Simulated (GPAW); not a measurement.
# SrCl2 (Fm-3m): changed settings of a GW run in GPAW

Aim: change inputs of a GW run on SrCl2 (Fm-3m) and see what moves.

Main program and level: GPAW 26.7.0; LDA and many-body steps on it, plane waves.

Report form: the programs' logs are mostly left out.

## 1. Set-up

Symmetry: Fm-3m, No. 225, cubic system. Conventional cell: a = 6.977 Å, b = 6.977 Å, c = 6.977 Å, α = 90.00°, β = 90.00°, γ = 90.00°. Nearest to Sr lie 8 Cl at 3.02 Å. Nearest to Cl lie 4 Sr at 3.02 Å. Farther neighbours and most contacts between anions are not listed.

Coordinates:

```xyz
3
Lattice="0.0000 3.4883 3.4883 3.4883 0.0000 3.4883 3.4883 3.4884 0.0000" Properties=species:S:1:pos:R:3 pbc="T T T"
Sr    0.0000    0.0000    0.0000
Cl    1.7442    1.7442    1.7442
Cl    5.2325    5.2325    5.2325
```

The cell and positions come from the Crystallography Open Database and are kept as given unless a step says otherwise.

## 2. Base

This step: GPAW 26.7.0; G0W0 on LDA, plane waves, PAW.

Now the one-shot GW correction: screening in the RPA, then the self-energy of the levels asked for.

Input file run.py:

```python
import json
import numpy as np
from gpaw.mpi import world
from gpaw.response.g0w0 import G0W0

gw = G0W0('full.gpw',
    filename='gw',
    kpts=[0, 5],
    bands=(10, 14),
    ecut=65,
    nbands=101,
    integrate_gamma='WS',
    ppa=True)
gw.calculate()
res = {mode: {k: v for k, v in r.items() if k != 'sigma_eskwn'}
       for mode, r in gw.all_results.items()}

if world.rank == 0:
    with open('result.json', 'w') as f:
        json.dump(res, f, default=lambda x: x.tolist())
```

Launch:

```bash
$ mpirun -n 4 gpaw python run.py
```

It took 27 s on 4 MPI ranks of Arm Neoverse V1, shared host; peak memory 1.1 GiB.

Numbers from this step:

* G0W0 gap on the points computed: 7.133 eV
* least direct G0W0 gap on the computed points: 7.541 eV
* Z at the valence top: 0.8141
* Z at the conduction bottom: 0.8622
* starting gap on the mesh: 4.883 eV
* k of the valence top: 0.5, 0.5, 0
* k of the conduction bottom: 0, 0, 0

The gap on the mesh goes from 4.88 eV to 7.13 eV, a correction of +2.25 eV.

## 3. Treatment of q = 0

run.py: that of step 2 with these lines changed.

```diff
@@ -11,3 +11,3 @@
     nbands=101,
-    integrate_gamma='WS',
+    integrate_gamma='1BZ',
     ppa=True)
```

Launch:

```bash
$ mpirun -n 4 gpaw python run.py
```

Run time: 3.5 min. Hardware: 4 MPI ranks; peak memory 1.2 GiB; 14 min of CPU time.

Numbers from this step:

```yaml
g0w0_gap_on_the_points_computed: 7.161 eV
least_direct_g0w0_gap_on_the_computed_points: 7.568 eV
z_at_the_valence_top: 0.8145
z_at_the_conduction_bottom: 0.8628
starting_gap_on_the_mesh: 4.883 eV
k_of_the_valence_top: 0.5, 0.5, 0
k_of_the_conduction_bottom: 0, 0, 0
```

Against G0W0 in GPAW (4×4×4 mesh, 101 bands, screening to 65 eV, Godby-Needs plasmon pole), the gap moves by +0.028 eV.

## 4. Fit frequency of the plasmon pole

run.py: that of step 3 with these lines changed.

```diff
@@ -11,4 +11,5 @@
     nbands=101,
-    integrate_gamma='1BZ',
-    ppa=True)
+    integrate_gamma='WS',
+    ppa=True,
+    E0=5.0)
 gw.calculate()
```

Launch:

```bash
$ mpirun -n 4 gpaw python run.py
```

Elapsed: 28 s, on 4 MPI ranks; peak memory 1.1 GiB; 1.9 min of CPU time.

This step gave:

```
G0W0 gap on the points computed              : 7.130 eV
least direct G0W0 gap on the computed points : 7.527 eV
starting gap on the mesh                     : 4.883 eV
k of the valence top                         : 0.5, 0.5, 0
k of the conduction bottom                   : 0, 0, 0
```

Against G0W0 in GPAW (4×4×4 mesh, 101 bands, screening to 65 eV, Godby-Needs plasmon pole), the gap moves by −0.003 eV.

## 5. Low response cutoff

run.py: that of step 4 with these lines changed.

```diff
@@ -9,7 +9,6 @@
     bands=(10, 14),
-    ecut=65,
+    ecut=10,
     nbands=101,
     integrate_gamma='WS',
-    ppa=True,
-    E0=5.0)
+    ppa=True)
 gw.calculate()
```

Launch:

```bash
$ mpirun -n 4 gpaw python run.py
```

Elapsed: 24 s, on 4 MPI ranks; peak memory 1.1 GiB; 94 s of CPU time.

This step gave:

* G0W0 gap on the points computed: 7.328 eV
* least direct G0W0 gap on the computed points: 7.717 eV
* Z at the valence top: 0.8627
* Z at the conduction bottom: 0.8676
* starting gap on the mesh: 4.883 eV
* k of the valence top: 0.5, 0.5, 0
* k of the conduction bottom: 0, 0, 0

## 6. Unknown kernel

This step: G0W0 with a vertex from the B3LYP kernel on LDA, plane waves, PAW.

run.py: that of step 5 with these lines changed.

```diff
@@ -9,6 +9,7 @@
     bands=(10, 14),
-    ecut=10,
+    ecut=65,
     nbands=101,
     integrate_gamma='WS',
-    ppa=True)
+    ppa=True,
+    xc='B3LYP')
 gw.calculate()
```

Launch:

```bash
$ mpirun -n 4 gpaw python run.py
```

It took 13 s on 4 MPI ranks; peak memory 0.55 GiB.

The run stopped with an error after 13 s.

The program's words: AttributeError: 'XCFlags' object has no attribute 'xc'

The fault put into this input: unknown kernel.

## 7. Correction for sheets without truncation

This step: G0W0 on LDA, plane waves, PAW.

run.py: that of step 6 with these lines changed.

```diff
@@ -11,5 +11,5 @@
     nbands=101,
-    integrate_gamma='WS',
+    integrate_gamma='sphere',
     ppa=True,
-    xc='B3LYP')
+    q0_correction=True)
 gw.calculate()
```

Launch:

```bash
$ mpirun -n 4 gpaw python run.py
```

The job ended after 13 s (4 MPI ranks; peak memory 0.55 GiB).

The run stopped with an error after 13 s.

The fault put into this input: correction for sheets without truncation.

## 8. The runs together

Times are wall times on 4 MPI ranks of Arm Neoverse V1, shared host, good to a factor of about two.

```csv
run,mesh,bands,screening cutoff (eV),DFT gap (eV),gap on the mesh (eV),direct (eV),time
base,4×4×4,101,65,4.883,7.133,7.541,27 s
treatment of q = 0,4×4×4,101,65,4.883,7.161,7.568,3.5 min
fit frequency of the plasmon pole,4×4×4,101,65,4.883,7.130,7.527,28 s
low response cutoff,4×4×4,101,10,4.883,7.328,7.717,24 s
```

## 9. What came out

```json
{"base": "7.133 eV", "treatment of q = 0": "7.161 eV", "fit frequency of the plasmon pole": "7.130 eV", "low response cutoff": "7.328 eV", "known limits": "not at the basis limit; no spin-orbit coupling"}
```

In words: Treatment of q = 0: +0.028 eV against base (keys changed: integrate_gamma). Fit frequency of the plasmon pole: −0.003 eV against base (keys changed: E0). Low response cutoff: +0.195 eV against base (keys changed: ecut_chi). Bands and cutoff are finite, so the gap is not at the basis limit. The miss can reach some tenths of an eV and take either sign; the mesh is an error of its own. These stock PAW sets were not made for GW. In the G0W0 runs levels were corrected at 2 k points alone, so a gap called «on the mesh» is the least over those, and an edge elsewhere would be missed. The many-body steps are scalar-relativistic: spin-orbit coupling is not in them.

[Paths, hosts, dates, memory and timing lines, banners, echoed tables and standing remarks are left out of the program output.]

[Logs are printed without paths, hosts, clocks, repeated set-up lines and the standing remarks that a program may print on its own settings, such as how far it seeks lower states.]

[Runs of the session that timed out or met a known fault of the program may be left out.]

[Hosts, paths, dates, database ids (printed as entryN), source tags and the programs' standing remarks are cut or masked in the printed files.]
